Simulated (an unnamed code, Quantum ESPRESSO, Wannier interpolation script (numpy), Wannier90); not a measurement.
# Berry curvature and Hall response of MnPt3, part 2 of 3

Wanted: a Wannier model of MnPt3 with spin–orbit coupling, checked against the run, and its Hall response.

Quantum ESPRESSO and Wannier90; PBE, plane waves, spinors with spin–orbit coupling; Wannier interpolation.

So far. Step 2 (Self-consistent run): The run ends ferromagnetic, in the typed pattern.

### 6. Subspace and localisation

Level of this step: PBE plane-wave DFT on spinors with spin-orbit coupling, PseudoDojo norm-conserving fully relativistic potentials; Wannier functions (Wannier90).

Wannier90 first disentangles the subspace, then fixes the gauge.

Input file w.win:

```
num_wann = 72
num_bands = 146
exclude_bands = 1-32
dis_win_max = 64.56
dis_froz_max = 24.71
dis_num_iter = 200
dis_conv_tol = 1e-7
dis_mix_ratio = 0.8
num_iter = 200
conv_tol = 1e-6
conv_window = 4
num_print_cycles = 50
guiding_centres = true
spinors = true
spn_formatted = true
write_u_matrices = true
begin projections
f=0.000000,0.000000,0.000000:s;p;d
f=0.000000,0.500000,0.500000:s;p;d
f=0.500000,0.000000,0.500000:s;p;d
f=0.500000,0.500000,0.000000:s;p;d
end projections
begin unit_cell_cart
ang
 3.90000000 0.00000000 0.00000000
 0.00000000 3.90000000 0.00000000
 0.00000000 0.00000000 3.90000000
end unit_cell_cart
begin atoms_frac
Mn 0.00000000 0.00000000 0.00000000
Pt 0.00000000 0.50000000 0.50000000
Pt 0.50000000 0.00000000 0.50000000
Pt 0.50000000 0.50000000 0.00000000
end atoms_frac
mp_grid = 4 4 4
begin kpoints
 0.0000000000 0.0000000000 0.0000000000
 0.0000000000 0.0000000000 0.2500000000
 0.0000000000 0.0000000000 0.5000000000
 ... (the rest of the uniform mesh)
end kpoints
```

On the command line:

```
> OMP_NUM_THREADS=1 mpirun -n 8 wannier90.x w > wannier90.out
```

The log of the run:

```text
[excerpt: banners, tables of k-points and intermediate centres left out]
                                    SYSTEM
                                    ------
                              Lattice Vectors (Ang)
                    a_1     3.900000   0.000000   0.000000
                    a_2     0.000000   3.900000   0.000000
                    a_3     0.000000   0.000000   3.900000
                   Unit Cell Volume:      59.31900  (Ang^3)
                        Reciprocal-Space Vectors (Ang^-1)
                    b_1     1.611073   0.000000   0.000000
                    b_2     0.000000   1.611073   0.000000
                    b_3     0.000000   0.000000   1.611073
 *----------------------------------------------------------------------------*
 |   Site       Fractional Coordinate          Cartesian Coordinate (Ang)     |
 +----------------------------------------------------------------------------+
 | mn   1   0.00000   0.00000   0.00000   |    0.00000   0.00000   0.00000    |
 | pt   1   0.00000   0.50000   0.50000   |    0.00000   1.95000   1.95000    |
 | pt   2   0.50000   0.00000   0.50000   |    1.95000   0.00000   1.95000    |
 | pt   3   0.50000   0.50000   0.00000   |    1.95000   1.95000   0.00000    |
 *----------------------------------------------------------------------------*
                                ------------
                                K-POINT GRID
                                ------------
             Grid size =  4 x  4 x  4      Total points =   64
 *---------------------------------- MAIN ------------------------------------*
 |  Number of Wannier Functions               :                72             |
[... cut ...]
  WF centre and spread   40  (  1.963897, -0.007642,  2.668661 )     1.03498671
  WF centre and spread   41  (  2.670048,  0.004013,  1.938323 )     1.03382574
  WF centre and spread   42  (  1.231291, -0.012012,  1.951269 )     1.03473365
  WF centre and spread   43  (  1.932587,  0.713897,  1.948135 )     1.04125290
  WF centre and spread   44  (  1.947802,  0.712847,  1.952296 )     1.03575812
  WF centre and spread   45  (  1.975754,  0.006652,  2.656272 )     1.03011678
  WF centre and spread   46  (  1.945764,  0.005698,  1.238008 )     1.03276830
  WF centre and spread   47  (  1.974910,  0.000335,  1.907616 )     0.83953457
  WF centre and spread   48  (  1.943185,  0.000026,  1.960896 )     0.82709415
  WF centre and spread   49  (  1.950010, -0.000267,  1.946064 )     0.80409932
  WF centre and spread   50  (  1.949938,  0.001302,  1.958496 )     0.80512380
  WF centre and spread   51  (  1.964138, -0.708042,  1.956173 )     1.03917866
  WF centre and spread   52  (  2.661051,  0.010604,  1.934166 )     1.03247835
  WF centre and spread   53  (  1.951812,  0.016964,  1.950387 )     0.80521150
  WF centre and spread   54  (  1.936513,  0.000474,  1.949895 )     0.80534915
  WF centre and spread   55  (  1.971494,  1.945070,  0.709738 )     1.03971914
  WF centre and spread   56  (  2.050300,  1.259079, -0.011397 )     1.02740593
  WF centre and spread   57  (  1.953914,  1.946509, -0.711382 )     1.03988125
  WF centre and spread   58  (  1.955698,  1.940818,  0.715425 )     1.03627447
  WF centre and spread   59  (  1.234226,  1.935745,  0.008510 )     1.03246404
  WF centre and spread   60  (  1.233384,  1.843345,  0.003726 )     1.03787907
  WF centre and spread   61  (  1.964151,  2.676310,  0.002387 )     1.03734464
  WF centre and spread   62  (  1.975790,  2.668459,  0.004076 )     1.02903929
  WF centre and spread   63  (  2.658461,  1.890096, -0.006855 )     1.03153095
  WF centre and spread   64  (  1.943896,  1.957559, -0.712905 )     1.03514784
  WF centre and spread   65  (  1.931137,  1.950159, -0.000890 )     0.80549980
  WF centre and spread   66  (  1.948813,  1.950021,  0.003657 )     0.80475248
  WF centre and spread   67  (  1.950066,  1.956885, -0.001110 )     0.80434790
  WF centre and spread   68  (  1.949803,  1.951944,  0.007456 )     0.80494669
  WF centre and spread   69  (  1.925935,  1.247213, -0.000671 )     1.02993311
  WF centre and spread   70  (  2.643977,  1.969585, -0.006818 )     1.02617900
  WF centre and spread   71  (  1.960204,  2.003007,  0.000438 )     0.84125433
  WF centre and spread   72  (  1.847765,  2.010316, -0.002817 )     0.85468711
  Sum of centres and spreads ( 70.199953, 70.203652, 70.198188 )    66.49032092
         Spreads (Ang^2)       Omega I      =    53.588759271
        ================       Omega D      =     0.000982945
                               Omega OD     =    12.900578708
    Final Spread (Ang^2)       Omega Total  =    66.490320924
 Writing checkpoint file w.chk... done
 *---------------------------------------------------------------------------*
 |                               PLOTTING                                    |
 *---------------------------------------------------------------------------*
 *===========================================================================*
 *===========================================================================*
 All done: wannier90 exiting
```

Numbers from this step:

```
gauge-invariant spread : 53.59 Å²
diagonal spread        : 9.83e-4 Å²
off-diagonal spread    : 12.90 Å²
total spread           : 66.49 Å²
```

### 7. Check of the interpolation

Before any sum the model is held against the path.

Input file w.win:

```
(the same file with)
geninterp = true
```

On the command line:

```
> OMP_NUM_THREADS=1 postw90.x w > geninterp.out
```

The log of the run:

```text
[excerpt: banners, tables of k-points and intermediate centres left out]
                                    SYSTEM
                                    ------
                              Lattice Vectors (Ang)
                    a_1     3.900000   0.000000   0.000000
                    a_2     0.000000   3.900000   0.000000
                    a_3     0.000000   0.000000   3.900000
                   Unit Cell Volume:      59.31900  (Ang^3)
                        Reciprocal-Space Vectors (Ang^-1)
                    b_1     1.611073   0.000000   0.000000
                    b_2     0.000000   1.611073   0.000000
                    b_3     0.000000   0.000000   1.611073
 *----------------------------------------------------------------------------*
 |   Site       Fractional Coordinate          Cartesian Coordinate (Ang)     |
 +----------------------------------------------------------------------------+
 | mn   1   0.00000   0.00000   0.00000   |    0.00000   0.00000   0.00000    |
 | pt   1   0.00000   0.50000   0.50000   |    0.00000   1.95000   1.95000    |
 | pt   2   0.50000   0.00000   0.50000   |    1.95000   0.00000   1.95000    |
 | pt   3   0.50000   0.50000   0.00000   |    1.95000   1.95000   0.00000    |
 *----------------------------------------------------------------------------*
 *-------------------------------- POSTW90 -----------------------------------*
 |  Number of Wannier Functions               :                72             |
 |  Number of electrons per state             :                 1             |
 |  Scissor shift applied to conduction bands :             0.000             |
 |  Number of valence bands                   :       not defined             |
 |  Fermi energy (eV)                         :             0.000             |
[... cut ...]
 |  Global interpolation k-points defined     :                 F             |
 *----------------------------------------------------------------------------*
 *----------------------------------------------------------------------------*
 *------------------------Generic Band Interpolation--------------------------*
 |  Compute Properties at given k-points      :                 T             |
 |  Calculate band gradients                  :                 F             |
 |  Write data into a single file             :                 T             |
 *----------------------------------------------------------------------------*
 *---------------------------------- K-MESH ----------------------------------*
 +----------------------------------------------------------------------------+
 |                    Distance to Nearest-Neighbour Shells                    |
 |                    ------------------------------------                    |
 |          Shell             Distance (Ang^-1)          Multiplicity         |
 |          -----             -----------------          ------------         |
 +----------------------------------------------------------------------------+
 | The b-vectors are chosen automatically                                     |
 | The following shells are used:                       1                     |
 +----------------------------------------------------------------------------+
 |                        Shell   # Nearest-Neighbours                        |
 |                        -----   --------------------                        |
 |                          1               6                                 |
 +----------------------------------------------------------------------------+
 | Completeness relation is fully satisfied [Eq. (B1), PRB 56, 12847 (1997)]  |
 +----------------------------------------------------------------------------+
 |                  b_k Vectors (Ang^-1) and Weights (Ang^2)                  |
 |                  ----------------------------------------                  |
 |            No.         b_k(x)      b_k(y)      b_k(z)        w_b           |
 |            ---        --------------------------------     --------        |
 +----------------------------------------------------------------------------+
 |                           b_k Directions (Ang^-1)                          |
 |                           -----------------------                          |
 |            No.           x           y           z                         |
 |            ---        --------------------------------                     |
 +----------------------------------------------------------------------------+
 Reading restart information from file w.chk :
 written on   at 20:14:12 ... done
 *---------------------------------------------------------------------------*
 |                      Generic Band Interpolation routines                  |
 *---------------------------------------------------------------------------*
 |                                All done.                                  |
 *---------------------------------------------------------------------------*
 *===========================================================================*
 *===========================================================================*
 All done: postw90 exiting
```

Wannier model against the run's bands. The electronic bands at the labelled points (eV, zero at the Fermi level; # counts the bands kept):

```csv
point,#32,#33,#34,#35,#36,#37,#38,#39
Γ,0.72,0.78,0.90,0.93,1.29,1.33,1.38,1.44
halfway,-0.57,-0.37,-0.24,-0.18,0.55,0.68,1.46,1.52
X,-1.28,-0.66,-0.59,-0.32,0.54,0.65,0.92,0.94
halfway,-1.06,-0.80,-0.63,-0.50,-0.24,-0.15,1.23,1.41
M,-1.54,-1.45,-1.41,-1.19,0.60,1.26,1.27,1.49
halfway,-0.79,-0.61,-0.39,-0.26,-0.17,1.44,1.52,1.55
Γ,0.72,0.78,0.90,0.93,1.29,1.33,1.38,1.44
halfway,-0.54,-0.42,-0.30,0.19,0.35,1.35,1.37,1.68
R,-0.51,-0.44,-0.19,-0.16,-0.12,-0.04,0.29,0.33
halfway,-0.78,-0.60,-0.42,-0.39,-0.12,-0.03,1.21,1.51
X,-1.28,-0.66,-0.59,-0.32,0.54,0.65,0.92,0.94
```

The same for DFT:

```
point    #32    #33    #34    #35    #36    #37   #38   #39
    Γ   0.72   0.78   0.90   0.93   1.29   1.33  1.38  1.44
    X  -1.28  -0.66  -0.59  -0.32   0.54   0.65  0.92  0.94
    M  -1.54  -1.45  -1.41  -1.19   0.60   1.26  1.27  1.49
    Γ   0.72   0.78   0.90   0.93   1.29   1.33  1.38  1.44
    R  -0.51  -0.44  -0.19  -0.16  -0.12  -0.04  0.29  0.33
    X  -1.28  -0.66  -0.59  -0.32   0.54   0.65  0.92  0.94
```

Numbers from this step:

| Quantity | Value |
| --- | --- |
| miss along the path near the Fermi energy, r.m.s. | 0.0067 eV |
| miss along the path near the Fermi energy, largest | 0.036 eV |

### 8. Hall conductivity by postw90

postw90 sums the same curvature point by point at zero temperature, here on a coarse mesh as a check of size and sign.

Input file w.win:

```
(the same file with)
berry = true
berry_task = ahc
berry_kmesh = 16 16 16
berry_curv_adpt_kmesh = 3
berry_curv_adpt_kmesh_thresh = 100
fermi_energy_min = 20.7136
fermi_energy_max = 22.7136
fermi_energy_step = 0.1
```

On the command line:

```
> OMP_NUM_THREADS=1 mpirun -n 8 postw90.x w > ahc.out
```

The log of the run:

```text
[excerpt: banners, tables of k-points and intermediate centres left out]
                                    SYSTEM
                                    ------
                              Lattice Vectors (Ang)
                    a_1     3.900000   0.000000   0.000000
                    a_2     0.000000   3.900000   0.000000
                    a_3     0.000000   0.000000   3.900000
                   Unit Cell Volume:      59.31900  (Ang^3)
                        Reciprocal-Space Vectors (Ang^-1)
                    b_1     1.611073   0.000000   0.000000
                    b_2     0.000000   1.611073   0.000000
                    b_3     0.000000   0.000000   1.611073
 *----------------------------------------------------------------------------*
 |   Site       Fractional Coordinate          Cartesian Coordinate (Ang)     |
 +----------------------------------------------------------------------------+
 | mn   1   0.00000   0.00000   0.00000   |    0.00000   0.00000   0.00000    |
 | pt   1   0.00000   0.50000   0.50000   |    0.00000   1.95000   1.95000    |
 | pt   2   0.50000   0.00000   0.50000   |    1.95000   0.00000   1.95000    |
 | pt   3   0.50000   0.50000   0.00000   |    1.95000   1.95000   0.00000    |
 *----------------------------------------------------------------------------*
 *-------------------------------- POSTW90 -----------------------------------*
 |  Number of Wannier Functions               :                72             |
 |  Number of electrons per state             :                 1             |
 |  Scissor shift applied to conduction bands :             0.000             |
 |  Number of valence bands                   :       not defined             |
 |  Fermi energy     :      21 steps from   20.714 to   22.714 eV             |
[... cut ...]
 ==========  -701.7419  -696.3982  -683.8334
 Fermi energy (ev):   21.7136
  Points triggering refinement:   62( 1.51%)
 AHC (S/cm)       x          y          z
 ==========  -700.3451  -689.1326  -724.1437
 Fermi energy (ev):   21.8136
  Points triggering refinement:   54( 1.32%)
 AHC (S/cm)       x          y          z
 ==========  -361.1533  -335.6218  -359.6605
 Fermi energy (ev):   21.9136
  Points triggering refinement:   24( 0.59%)
 AHC (S/cm)       x          y          z
 ==========  -415.4650  -390.8170  -398.0912
 Fermi energy (ev):   22.0136
  Points triggering refinement:    6( 0.15%)
 AHC (S/cm)       x          y          z
 ==========  -421.1618  -420.9733  -422.5701
 Fermi energy (ev):   22.1136
  Points triggering refinement:    6( 0.15%)
 AHC (S/cm)       x          y          z
 ==========  -421.2943  -421.1104  -421.9352
 Fermi energy (ev):   22.2136
  Points triggering refinement:   36( 0.88%)
 AHC (S/cm)       x          y          z
 ==========  -285.4191  -279.8942  -293.9757
 Fermi energy (ev):   22.3136
  Points triggering refinement:   32( 0.78%)
 AHC (S/cm)       x          y          z
 ==========  -203.0202  -186.8228  -190.1592
 Fermi energy (ev):   22.4136
  Points triggering refinement:    0( 0.00%)
 AHC (S/cm)       x          y          z
 ==========  -240.3365  -242.0081  -239.7361
 Fermi energy (ev):   22.5136
  Points triggering refinement:    7( 0.17%)
 AHC (S/cm)       x          y          z
 ==========  -191.6752  -192.1677  -193.9571
 Fermi energy (ev):   22.6136
  Points triggering refinement:    7( 0.17%)
 AHC (S/cm)       x          y          z
 ==========  -238.4588  -237.6799  -240.1154
 Fermi energy (ev):   22.7136
  Points triggering refinement:    0( 0.00%)
 AHC (S/cm)       x          y          z
 ==========  -232.8571  -233.5795  -234.1017
 *===========================================================================*
 *===========================================================================*
 All done: postw90 exiting
```

T = 0 K, mesh [16, 16, 16]. The anomalous Hall conductivity by shift of the Fermi energy, zero at the Fermi energy typed for the model:

| shift of the Fermi energy (eV) | yz (S/cm) | zx (S/cm) | xy (S/cm) |
| --- | --- | --- | --- |
| -1.000 | -371 | -423 | -420 |
| -0.900 | -187 | -196 | -228 |
| -0.800 | -701 | -714 | -703 |
| -0.700 | -393 | -375 | -353 |
| -0.600 | -415 | -464 | -438 |
| -0.500 | -844 | -871 | -829 |
| -0.400 | -1022 | -1001 | -1019 |
| -0.300 | -1351 | -1332 | -1327 |
| -0.200 | -825 | -835 | -834 |
| -0.100 | -702 | -696 | -684 |
| 0.000 | -700 | -689 | -724 |
| 0.100 | -361 | -336 | -360 |
| 0.200 | -416 | -391 | -398 |
| 0.300 | -421 | -421 | -423 |
| 0.400 | -421 | -421 | -422 |
| 0.500 | -285 | -280 | -294 |
| 0.600 | -203 | -187 | -190 |
| 0.700 | -240 | -242 | -240 |
| 0.800 | -192 | -192 | -194 |
| 0.900 | -238 | -238 | -240 |
| 1.000 | -233 | -234 | -234 |

The scan is centred on the Fermi energy typed for the model. At zero temperature and on this coarse mesh it is a rough check: at zero shift it gives (-700, -689, -724) S/cm, and the dense sum at 300 K, made further on, gives (-558, -558, -558) at a Fermi energy moved by -34 meV.

(Continued in part 3 of 3.)

[Logs and program files are shortened in this print: banners, set-up blocks, solver, clock and traceback lines can be left out without a mark of their own.]

[Logs are printed without paths, hosts, clocks, repeated set-up lines and the standing remarks that a program may print on its own settings, such as how far it seeks lower states.]

[Hosts, paths, dates, database ids (printed as entryN), source tags and the programs' standing remarks are cut or masked in the printed files.]

[Where a cell is said to come from a database of computed structures, the database is the Materials Project.]

[Lattice constants of own cells that a recipe calls measured were typed without a cited source.]

[This study's Quantum ESPRESSO runs used version 7.5.]
